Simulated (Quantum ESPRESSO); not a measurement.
# Angle-resolved view of the (110) face of bcc W (8-atom slab), part 3 of 6

How far below the vacuum do the levels of the (110) face of bcc W (8-atom slab) lie, and where along the normal do they sit? Spin–orbit coupling is left out of the bands unless a step names it.

What experiments report for this system:
- Work function, clean W(110), literature thermionic value: 5.25 eV (thermionic emission (literature); single crystal used for calibration; Literature thermionic value used here to calibrate the spectrometer). Quoted in “Viable thermionic emission from graphene-covered metals”, 2012, arxiv:1204.5260.
- Relaxation, clean W(110), change of second interlayer spacing d23: 0 % (earlier experiment quoted in table; clean W(110) surface; quoted from earlier experiment, printed as 0 without uncertainty; caption gives percentage of the bulk lattice constant). Quoted in “Strain relaxation in small adsorbate islands: O on W(110)”, 2008, arxiv:0804.3953.
- Band energy, binding energy below Fermi level of the linear surface-band crossing at kx = 0.80 A^-1, ky = 0 (a figure caption prints 0.84 eV instead): 0.96 eV (spin-resolved time-of-flight momentum microscopy (ARPES); clean W(110) single-crystal surface; Paper is inconsistent: a figure caption reportedly prints 0.84 eV for this crossing; described as an anomalous surface resonance.). “Spin texture of time-reversal symmetry invariant surface states on W(110)”, 2016, pmc:4942615.

Quantum ESPRESSO 7.5; DFT, PBEsol, plane waves, ultrasoft GBRV pseudopotentials, scalar-relativistic.

So far, work function, upper face (eV): step 4 (planar potential and vacuum level) 4.92.

## (5) Projected DOS and spectra

projwfc.x splits the states by atom and shell, which the spectra need, since each shell has its own cross section.

Contents of projwfc.in:

```
&projwfc
  prefix = 'pes'
  outdir = './tmp'
  filpdos = 'pes'
  ngauss = 0
  degauss = 0.01102
  DeltaE = 0.05
  Emin = -18.32
  Emax = 23.68
/
```

Started as:

```sh
$ OMP_NUM_THREADS=1 mpirun -n 4 projwfc.x -in projwfc.in > projwfc.out
```

The log of the run:

```text
[banner, memory and clock lines left out]
Program PROJWFC v.7.5 starts

          URL

     ./tmp/pes.save/

     IMPORTANT: XC functional enforced from input :
     Exchange-correlation= PBESOL
                           (   1   4  10   8   0   0   0)
     Any further DFT definition will be discarded
     Please, verify this is what you really want

     negative rho (up, down):  5.114E-01 0.000E+00

     Gaussian broadening (read from input): ngauss,degauss=   0    0.011020

     Calling projwave ....
     one sub-group per band group will be used

     linear algebra parallelized on   4 procs

  Problem Sizes
  natomwfc =          104
  nx       =           52
  nbnd     =           65
  nkstot   =           73
  npwx     =         1587
  nkb      =          208

     Atomic states used for projection
     (read from pseudopotential files):

     state #   1: atom   1 (W  ), wfc  1 (l=0 m= 1)
     state #   2: atom   1 (W  ), wfc  2 (l=1 m= 1)
     state #   3: atom   1 (W  ), wfc  2 (l=1 m= 2)
     state #   4: atom   1 (W  ), wfc  2 (l=1 m= 3)
     state #   5: atom   1 (W  ), wfc  3 (l=2 m= 1)
     state #   6: atom   1 (W  ), wfc  3 (l=2 m= 2)
     state #   7: atom   1 (W  ), wfc  3 (l=2 m= 3)
     state #   8: atom   1 (W  ), wfc  3 (l=2 m= 4)
     state #   9: atom   1 (W  ), wfc  3 (l=2 m= 5)
     state #  10: atom   1 (W  ), wfc  4 (l=0 m= 1)
     state #  11: atom   1 (W  ), wfc  5 (l=1 m= 1)
     state #  12: atom   1 (W  ), wfc  5 (l=1 m= 2)
     state #  13: atom   1 (W  ), wfc  5 (l=1 m= 3)
     state #  14: atom   2 (W  ), wfc  1 (l=0 m= 1)
     state #  15: atom   2 (W  ), wfc  2 (l=1 m= 1)
     state #  16: atom   2 (W  ), wfc  2 (l=1 m= 2)
[...]
state #  97: atom   8 (W  ), wfc  3 (l=2 m= 2)
     state #  98: atom   8 (W  ), wfc  3 (l=2 m= 3)
     state #  99: atom   8 (W  ), wfc  3 (l=2 m= 4)
     state # 100: atom   8 (W  ), wfc  3 (l=2 m= 5)
     state # 101: atom   8 (W  ), wfc  4 (l=0 m= 1)
     state # 102: atom   8 (W  ), wfc  5 (l=1 m= 1)
     state # 103: atom   8 (W  ), wfc  5 (l=1 m= 2)
     state # 104: atom   8 (W  ), wfc  5 (l=1 m= 3)

 k =   0.0000000000  0.0000000000  0.0000000000
==== e(   1) =   -62.49240 eV ====
     psi = 0.267*[#  40]+0.267*[#  53]+0.131*[#  27]+0.131*[#  66]+0.041*[#  14]
          +0.041*[#  79]+0.012*[#  37]+0.012*[#  76]+0.012*[#  24]+0.012*[#  89]
          +0.009*[#  49]+0.009*[#  62]+0.008*[#  36]+0.008*[#  75]+0.006*[#  23]
          +0.006*[#  88]+0.004*[#  10]+0.004*[#  11]+0.004*[# 101]+0.004*[# 102]
          +0.003*[#   1]+0.003*[#  92]+0.003*[#  50]+0.003*[#  63]
    |psi|^2 = 1.000
==== e(   2) =   -62.47085 eV ====
     psi = 0.209*[#  27]+0.209*[#  66]+0.147*[#  14]+0.147*[#  79]+0.054*[#  50]
          +0.054*[#  63]+0.048*[#  40]+0.048*[#  53]+0.011*[#   1]+0.011*[#  92]
          +0.010*[#  11]+0.010*[# 102]+0.007*[#  24]+0.007*[#  89]+0.006*[#  10]
          +0.006*[#  37]+0.006*[#  76]+0.006*[# 101]+0.003*[#  23]+0.003*[#  88]

    |psi|^2 = 1.000
==== e(   3) =   -62.44791 eV ====
     psi = 0.222*[#  14]+0.222*[#  79]+0.109*[#  40]+0.109*[#  53]+0.056*[#  27]
          +0.056*[#  66]+0.052*[#  37]+0.052*[#  76]+0.023*[#  50]+0.023*[#  63]
          +0.018*[#   1]+0.018*[#  92]+0.011*[#  11]+0.011*[# 102]+0.004*[#  10]
          +0.004*[# 101]+0.002*[#  49]+0.002*[#  62]
    |psi|^2 = 1.000
==== e(   4) =   -62.41844 eV ====
     psi = 0.193*[#  14]+0.193*[#  79]+0.163*[#  40]+0.163*[#  53]+0.045*[#  37]
          +0.045*[#  76]+0.035*[#  27]+0.035*[#  66]+0.020*[#   1]+0.020*[#  92]
          +0.016*[#  50]+0.016*[#  63]+0.012*[#  24]+0.012*[#  89]+0.007*[#  11]
          +0.007*[# 102]+0.002*[#  49]+0.002*[#  62]+0.002*[#  10]+0.002*[#  44]
          +0.002*[#  57]+0.002*[# 101]+0.001*[#  18]+0.001*[#  83]+0.001*[#  36]
          +0.001*[#  75]
    |psi|^2 = 1.000
==== e(   5) =   -62.38947 eV ====
     psi = 0.243*[#  27]+0.243*[#  66]+0.129*[#  14]+0.129*[#  79]+0.042*[#  40]
          +0.042*[#  53]+0.026*[#  24]+0.026*[#  89]+0.021*[#  50]+0.021*[#  63]
          +0.019*[#   1]+0.019*[#  92]+0.005*[#  36]+0.005*[#  75]+0.004*[#  31]
          +0.004*[#  70]+0.004*[#  11]+0.004*[# 102]+0.002*[#  37]+0.002*[#  76]
          +0.002*[#  18]+0.002*[#  83]
    |psi|^2 = 1.000
==== e(   6) =   -62.37322 eV ====
     psi = 0.227*[#  40]+0.227*[#  53]+0.178*[#  27]+0.178*[#  66]+0.048*[#  14]
          +0.048*[#  79]+0.016*[#  24]+0.016*[#  89]+0.009*[#   1]+0.009*[#  92]
[...]
+0.001*[#  11]+0.001*[# 102]+0.001*[#  18]+0.001*[#  83]
    |psi|^2 = 1.000
==== e(   7) =   -62.26409 eV ====
     psi = 0.407*[#   1]+0.407*[#  92]+0.042*[#  14]+0.042*[#  79]+0.029*[#  24]
[...]
+0.003*[#  83]
    |psi|^2 = 1.000
==== e(   8) =   -62.26408 eV ====
     psi = 0.406*[#   1]+0.406*[#  92]+0.042*[#  14]+0.042*[#  79]+0.030*[#  24]
[...]
+0.003*[#  83]
    |psi|^2 = 1.000
==== e(   9) =   -27.31326 eV ====
     psi = 0.189*[#  41]+0.189*[#  54]+0.154*[#  28]+0.154*[#  67]+0.101*[#  15]
[...]
+0.001*[# 102]
    |psi|^2 = 1.000
==== e(  10) =   -27.22325 eV ====
     psi = 0.212*[#  15]+0.212*[#  80]+0.143*[#  28]+0.143*[#  67]+0.101*[#   2]
[...]
+0.001*[#  62]
    |psi|^2 = 1.000
==== e(  11) =   -27.05906 eV ====
     psi = 0.179*[#  41]+0.179*[#  54]+0.151*[#  15]+0.151*[#  80]+0.145*[#   2]
[...]
+0.001*[#  88]
    |psi|^2 = 1.000
==== e(  12) =   -26.82612 eV ====
     psi = 0.179*[#  28]+0.179*[#  67]+0.168*[#   2]+0.168*[#  93]+0.101*[#  41]
[...]
|psi|^2 = 1.000
==== e(  13) =   -26.57322 eV ====
     psi = 0.210*[#  28]+0.210*[#  67]+0.171*[#   2]+0.171*[#  93]+0.094*[#  41]
[...]
+0.002*[#  76]
    |psi|^2 = 1.000
==== e(  14) =   -26.45895 eV ====
     psi = 0.203*[#  42]+0.203*[#  55]+0.161*[#  29]+0.161*[#  68]+0.109*[#  16]
[...]
+0.005*[#  38]+0.005*[#  77]+0.004*[#  25]+0.004*[#  90]
    |psi|^2 = 1.000
==== e(  15) =   -26.42472 eV ====
     psi = 0.249*[#  16]+0.249*[#  81]+0.175*[#  29]+0.175*[#  68]+0.032*[#   3]
[...]
+0.006*[#  38]+0.006*[#  77]
    |psi|^2 = 1.000
==== e(  16) =   -26.35978 eV ====
     psi = 0.230*[#  16]+0.230*[#  81]+0.204*[#  42]+0.204*[#  55]+0.043*[#   3]
[...]
+0.003*[#  29]+0.003*[#  68]+0.001*[#  12]+0.001*[# 103]
    |psi|^2 = 1.000
[...]
+0.001*[#  62]
[...]
+0.002*[# 103]
[...]
+0.002*[# 103]
[...]
+0.002*[#  76]
[...]
+0.006*[#  16]+0.006*[#  81]+0.001*[#  12]+0.001*[# 103]
[...]
+0.007*[#  69]
[...]
+0.007*[#  69]
[...]
+0.003*[#  89]+0.001*[#  23]+0.001*[#  88]
[...]
+0.020*[#  65]
[...]
+0.001*[#  38]+0.001*[#  77]
[...]
+0.004*[#  42]+0.004*[#  55]+0.001*[#  38]+0.001*[#  77]
[...]
psi = 0.473*[#   4]+0.473*[#  95]+0.027*[#  13]+0.027*[# 104]
[...]
psi = 0.473*[#   4]+0.473*[#  95]+0.027*[#  13]+0.027*[# 104]
[...]
+0.001*[#   1]+0.001*[#  92]
[...]
+0.001*[#  23]+0.001*[#  88]
[...]
+0.001*[#  60]+0.001*[#  15]+0.001*[#  80]
[...]
+0.005*[#  79]+0.001*[#  21]+0.001*[#  86]
[...]
+0.125*[#  87]+0.027*[#   9]+0.027*[# 100]
[...]
+0.068*[# 100]+0.022*[#  48]+0.022*[#  61]
[...]
+0.095*[# 100]
[...]
+0.121*[#  61]+0.066*[#  22]+0.066*[#  87]
[...]
+0.090*[#  61]
[...]
+0.002*[#  28]+0.001*[#  40]+0.001*[#  53]+0.002*[#  67]
[...]
+0.061*[#  87]+0.024*[#  35]+0.024*[#  74]
[...]
+0.091*[#  74]+0.011*[#  48]+0.011*[#  61]
[...]
+0.123*[#  87]+0.104*[#   9]+0.104*[# 100]
[...]
+0.003*[#  24]+0.003*[#  89]
[...]
+0.002*[#  47]+0.002*[#  60]
[...]
+0.111*[#  84]+0.031*[#   6]+0.031*[#  97]
[...]
+0.088*[#  97]+0.022*[#  45]+0.022*[#  58]
[...]
+0.001*[#  40]+0.001*[#  53]
[...]
+0.002*[#  73]+0.001*[#  18]+0.001*[#  83]
[...]
+0.107*[#  58]+0.040*[#  19]+0.040*[#  84]
[...]
+0.003*[#  89]+0.001*[#  50]+0.001*[#  63]
[...]
+0.002*[#  31]+0.002*[#  70]+0.002*[#  11]+0.002*[# 102]
[...]
+0.001*[#  50]+0.001*[#  63]
[...]
+0.003*[#  11]+0.003*[# 102]+0.002*[#  50]+0.002*[#  63]
[...]
k =   0.0000000000  0.0883883202  0.0000000000
[...]
+0.001*[#  13]+0.001*[# 104]
[...]
+0.001*[#  39]+0.001*[#  78]+0.002*[#  91]
[...]
+0.001*[#  11]+0.001*[# 102]+0.001*[#  18]+0.001*[#  83]
[...]
+0.006*[#  37]+0.006*[#  76]+0.004*[#  24]+0.004*[#  89]
[...]
+0.001*[#  17]+0.001*[#  82]
[...]
+0.005*[#  38]+0.005*[#  77]+0.003*[#  25]+0.003*[#  90]
[...]
+0.005*[#  38]+0.005*[#  77]
[...]
+0.003*[#  29]+0.003*[#  68]+0.001*[#  12]+0.001*[# 103]
[...]
+0.001*[#  62]+0.001*[# 101]
[...]
+0.002*[#   4]+0.002*[#  95]
[...]
+0.006*[#  16]+0.006*[#  81]+0.001*[#  12]+0.001*[# 103]
[...]
+0.001*[#  50]+0.001*[#  63]
[...]
+0.001*[#  76]+0.001*[# 101]
[...]
+0.004*[#  42]+0.004*[#  55]+0.001*[#  38]+0.001*[#  77]
[...]
+0.001*[#  39]+0.001*[#  78]+0.001*[#  15]+0.001*[#  80]
[...]
k =   0.0000000000  0.1767766404  0.0000000000
[...]
k =   0.0000000000  0.2651649606  0.0000000000
[...]
+0.001*[#  76]
[...]
+0.002*[#  62]
[...]
+0.001*[#  33]+0.001*[#  72]+0.001*[#  95]+0.001*[# 102]
[...]
+0.001*[#  88]
[...]
+0.001*[#  74]
[...]
+0.001*[#  49]+0.001*[#  62]+0.001*[#  39]+0.001*[#  78]
[...]
+0.004*[#  64]+0.004*[#  90]+0.004*[#  38]+0.004*[#  77]
[...]
+0.001*[#  74]
[...]
+0.003*[#  28]+0.003*[#  67]+0.001*[#  31]+0.001*[#  70]
[...]
+0.001*[#  37]+0.001*[#  76]+0.001*[#   5]+0.001*[#  96]
[...]
+0.001*[#  89]+0.001*[# 104]
[...]
psi = 0.161*[#  15]+0.161*[#  80]+0.143*[#   4]+0.143*[#  95]+0.087*[#  
[... cut ...]
[...]
+0.002*[#  61]+0.001*[#  78]+0.001*[#  52]+0.001*[#  65]
[...]
+0.002*[#  37]+0.002*[#  76]+0.002*[#  15]+0.002*[#  80]
[...]
+0.001*[#  28]+0.001*[#  43]+0.001*[#  56]+0.001*[#  67]
[...]
+0.001*[#  86]+0.001*[#  91]
[...]
+0.001*[#  23]+0.001*[#  88]
[...]
+0.001*[#  77]
[...]
+0.001*[#  26]+0.001*[#  80]+0.001*[#  91]
[...]
+0.002*[#  44]+0.002*[#  57]
[...]
+0.001*[#  38]+0.001*[#  77]+0.001*[#  90]
[...]
+0.001*[#  10]+0.001*[# 101]
[...]
+0.002*[# 103]+0.001*[#  25]+0.001*[#  90]
[...]
+0.001*[#  74]+0.001*[#  36]+0.001*[#  75]
[...]
+0.002*[#  34]+0.002*[#  73]
[...]
+0.002*[#  18]+0.002*[#  83]
[...]
k =  -0.5000000000  0.6187182402  0.0000000000
[...]
psi = 0.405*[#  40]+0.405*[#  53]+0.038*[#  51]+0.038*[#  64]+0.031*[#  27]
[...]
+0.001*[#  32]+0.001*[#  71]
    |psi|^2 = 1.000
==== e(   2) =   -62.36728 eV ====
     psi = 0.334*[#  40]+0.334*[#  53]+0.118*[#  27]+0.118*[#  66]+0.016*[#  38]
[...]
|psi|^2 = 1.000
==== e(   3) =   -62.36012 eV ====
     psi = 0.359*[#  27]+0.359*[#  66]+0.061*[#  14]+0.061*[#  79]+0.039*[#  40]
[...]
+0.001*[#  23]+0.001*[#  84]+0.001*[#  88]
    |psi|^2 = 1.000
==== e(   4) =   -62.35884 eV ====
     psi = 0.269*[#  27]+0.269*[#  66]+0.139*[#  40]+0.139*[#  53]+0.061*[#  14]
[...]
+0.001*[#  32]+0.001*[#  71]+0.001*[#  88]
    |psi|^2 = 1.000
==== e(   5) =   -62.34841 eV ====
     psi = 0.397*[#  14]+0.397*[#  79]+0.072*[#  27]+0.072*[#  66]+0.008*[#  23]
          +0.008*[#  25]+0.008*[#  88]+0.008*[#  90]+0.005*[#  12]+0.005*[# 103]
          +0.002*[#  40]+0.002*[#  53]+0.002*[#   6]+0.002*[#  97]+0.001*[#  32]
          +0.001*[#  36]+0.001*[#  71]+0.001*[#  75]
    |psi|^2 = 1.000
==== e(   6) =   -62.34836 eV ====
     psi = 0.392*[#  14]+0.392*[#  79]+0.075*[#  27]+0.075*[#  66]+0.008*[#  23]
          +0.007*[#  25]+0.008*[#  88]+0.007*[#  90]+0.005*[#  40]+0.005*[#  53]
          +0.005*[#  12]+0.005*[# 103]+0.002*[#   6]+0.002*[#  97]+0.001*[#  36]
          +0.001*[#  75]+0.001*[#  32]+0.001*[#  71]
    |psi|^2 = 1.000
==== e(   7) =   -62.21253 eV ====
     psi = 0.466*[#   1]+0.466*[#  92]+0.015*[#  12]+0.015*[# 103]+0.008*[#  10]
          +0.008*[# 101]+0.005*[#  25]+0.005*[#  90]+0.002*[#  19]+0.002*[#  84]
          +0.002*[#  14]+0.002*[#  79]+0.001*[#  24]+0.001*[#  89]+0.001*[#   9]
          +0.001*[# 100]
    |psi|^2 = 1.000
==== e(   8) =   -62.21252 eV ====
     psi = 0.466*[#   1]+0.466*[#  92]+0.015*[#  12]+0.015*[# 103]+0.008*[#  10]
          +0.008*[# 101]+0.005*[#  25]+0.005*[#  90]+0.002*[#  19]+0.002*[#  84]
          +0.002*[#  14]+0.002*[#  79]+0.001*[#  24]+0.001*[#  89]+0.001*[#   9]
          +0.001*[# 100]
    |psi|^2 = 1.000
==== e(   9) =   -27.15081 eV ====
     psi = 0.132*[#  16]+0.132*[#  81]+0.094*[#  42]+0.094*[#  55]+0.085
```

Elapsed: 8.1 s, on 4 MPI ranks of Intel Xeon at 2.70GHz, shared host.

Numbers from this step:

| Quantity | Value |
| --- | --- |
| zero of energy | Fermi level |
| share of occupied states in no projected shell | 0.0021 of the occupied states in the window |
| DOS at the Fermi level | 5.332 states/eV/cell |

The DOS has structure finer than the step of the table below, so its rows give means over 0.5 eV, whole bins alone (the curve runs from -11.3 to -0.0262 eV). Peaks (eV: height): total -4.73: 8.98, -3.23: 13.4, -1.93: 12.2; W 5d -4.63: 6.93, -3.23: 12.3, -1.93: 9.90; W 6p -5.33: 1.16, -4.73: 1.18, -1.93: 2.05, -1.03: 1.57; W 6s -5.83: 1.16, -5.33: 1.06, -4.73: 0.892, -1.53: 0.225.

The DOS by E, zero at the Fermi level; means over each step; values in states/eV/cell:

```csv
E (eV),total,W 5d,W 6p,W 6s
-10.5,0,0,0,0
-10.0,4.5e-4,0,2.9e-5,4.2e-4
-9.5,0.0991,1.1e-4,0.0139,0.0850
-9.0,0.318,0.00169,0.0855,0.231
-8.5,0.469,0.00725,0.174,0.288
-8.0,0.648,0.0204,0.275,0.352
-7.5,0.853,0.0541,0.392,0.407
-7.0,1.11,0.123,0.514,0.468
-6.5,1.84,0.490,0.720,0.630
-6.0,4.49,2.39,1.03,1.06
-5.5,5.57,3.64,0.979,0.950
-5.0,7.03,5.19,1.00,0.836
-4.5,7.73,6.07,0.958,0.691
-4.0,4.14,3.46,0.444,0.227
-3.5,8.72,8.02,0.609,0.0823
-3.0,11.9,10.8,0.955,0.118
-2.5,9.04,7.81,1.06,0.145
-2.0,11.1,9.09,1.82,0.198
-1.5,8.82,7.06,1.53,0.205
-1.0,5.56,4.07,1.28,0.186
-0.5,4.18,3.12,0.929,0.110
```

Sums over each group's atoms; a table of it gives point samples, which can step over narrow peaks. Table of DOS of the group by E, zero at the Fermi level; 7 of 15 lines; values in states/eV:

| E (eV) | other layers: W 5d | middle: W 5d | layer 2: W 5d | layer 1: W 5d | layer 3: W 5d | other layers: W 6p | middle: W 6p |
| --- | --- | --- | --- | --- | --- | --- | --- |
| -11.28 | 0 | 0 | 0 | 0 | 0 | 0 | 0 |
| -10.88 | 0 | 0 | 0 | 0 | 0 | 0 | 0 |
| -10.48 | 0 | 0 | 0 | 0 | 0 | 0 | 0 |
| -9.88 | 0 | 0 | 0 | 0 | 0 | 6.7e-6 | 6.0e-7 |
| -9.48 | 4.7e-5 | 1.3e-5 | 2.2e-5 | 1.8e-5 | 7.4e-6 | 0.00569 | 0.00380 |
| -9.08 | 5.6e-4 | 2.8e-4 | 2.7e-4 | 1.3e-4 | 1.6e-4 | 0.0245 | 0.0306 |
| -8.68 | 0.00130 | 0.00112 | 5.0e-4 | 3.9e-4 | 4.1e-4 | 0.0425 | 0.0427 |
| -8.08 | 0.00613 | 0.00568 | 0.0027 | 0.00143 | 0.00200 | 0.0956 | 0.0671 |
| -7.68 | 0.0114 | 0.0105 | 0.00415 | 0.00248 | 0.00479 | 0.115 | 0.0945 |
| -7.28 | 0.0284 | 0.0219 | 0.00988 | 0.00580 | 0.0127 | 0.171 | 0.121 |
| -6.88 | 0.0540 | 0.0449 | 0.0191 | 0.00976 | 0.0251 | 0.196 | 0.169 |
| -6.28 | 0.363 | 0.402 | 0.126 | 0.0504 | 0.188 | 0.280 | 0.215 |
| -5.88 | 1.02 | 0.719 | 0.433 | 0.157 | 0.433 | 0.406 | 0.294 |
| -5.48 | 1.32 | 0.9 | 0.584 | 0.208 | 0.533 | 0.342 | 0.254 |
| -5.08 | 1.72 | 1.28 | 0.774 | 0.336 | 0.613 | 0.351 | 0.216 |
| -4.48 | 2.36 | 1.42 | 0.957 | 0.721 | 0.685 | 0.371 | 0.207 |
| -4.08 | 1.39 | 0.811 | 0.552 | 0.408 | 0.425 | 0.179 | 0.107 |
| -3.68 | 1.44 | 1.07 | 0.55 | 0.361 | 0.526 | 0.131 | 0.0917 |
| -3.28 | 4.38 | 3.17 | 1.69 | 0.951 | 1.74 | 0.330 | 0.285 |
| -2.68 | 3.11 | 2.05 | 1.04 | 1.04 | 1.04 | 0.336 | 0.213 |
| -2.28 | 2.83 | 2.09 | 0.864 | 0.921 | 1.04 | 0.474 | 0.432 |
| -1.88 | 3.46 | 2.71 | 0.882 | 1.37 | 1.21 | 0.712 | 0.577 |
| -1.48 | 2.83 | 1.52 | 0.652 | 1.42 | 0.761 | 0.600 | 0.350 |
| -0.88 | 1.6 | 0.541 | 0.365 | 0.892 | 0.343 | 0.471 | 0.336 |
| -0.48 | 1.23 | 0.542 | 0.278 | 0.635 | 0.317 | 0.357 | 0.225 |
| -0.08 | 1.61 | 0.725 | 0.389 | 0.877 | 0.341 | 0.454 | 0.101 |

This run's widths, added to any smearing of the DOS itself: Gaussian 0.1 eV, Lorentzian 0.2 eV plus 0.03 an eV of depth. Table of intensity by binding energy, zero at the Fermi level; values in % of the maximum within 13 eV:

```csv
binding energy (eV),21.2 eV,100 eV,1486.7 eV,2150 eV,5950 eV
-1,1.84,2.05,1.74,1.73,1.75
0,23.5,28.1,21.3,21.1,21.1
1,50.8,60.9,46.0,45.5,45.7
2,87.8,90.8,86.5,86.5,87.2
3,97.7,99.1,96.7,96.6,96.5
4,43.2,44.0,43.1,43.1,43.8
5,46.9,45.2,49.2,49.6,52.2
6,21.8,20.3,24.4,24.9,28.1
7,3.86,3.97,4.88,5.09,6.86
8,1.49,1.72,2.15,2.28,3.48
9,0.758,0.907,1.15,1.23,1.92
10,0.462,0.482,0.528,0.541,0.659
11,0.330,0.337,0.354,0.359,0.403
```

Maxima picked by a test of local sharpness, so broad peaks and shoulders can be missing; peaks within 0.45 eV of a curve's cut are left out. Valence peaks, by row:

```csv
photon energy (eV),binding energy (eV),height (% of the maximum within 13 eV),main shell,its share (%)
21.2,4.601,57.49,W 5d,98.91
21.2,3.101,100,W 5d,99.46
21.2,1.901,89.03,W 5d,98.9
100,4.551,58.17,W 5d,97.66
100,3.051,100,W 5d,99.46
100,1.851,93.89,W 5d,99.09
1487,4.651,58.4,W 5d,96.53
1487,3.151,100,W 5d,99.11
1487,1.951,87.34,W 5d,98.27
2150,4.651,58.61,W 5d,96
2150,3.151,100,W 5d,98.96
2150,1.951,87.26,W 5d,97.97
5950,4.651,60.76,W 5d,91.47
5950,3.151,100,W 5d,97.81
5950,1.951,87.93,W 5d,95.75
```

(Continued in part 4 of 6.)

[Logs are printed without paths, hosts, clocks, repeated set-up lines and the standing remarks that a program may print on its own settings, such as how far it seeks lower states.]

[Hosts, paths, dates, database ids (printed as entryN), source tags and the programs' standing remarks are cut or masked in the printed files.]

[Maps of the electrostatic potential energy from the unnamed code leave out the sawtooth potential of an applied field or a dipole correction, so their vacuum need not be flat; work functions include it.]
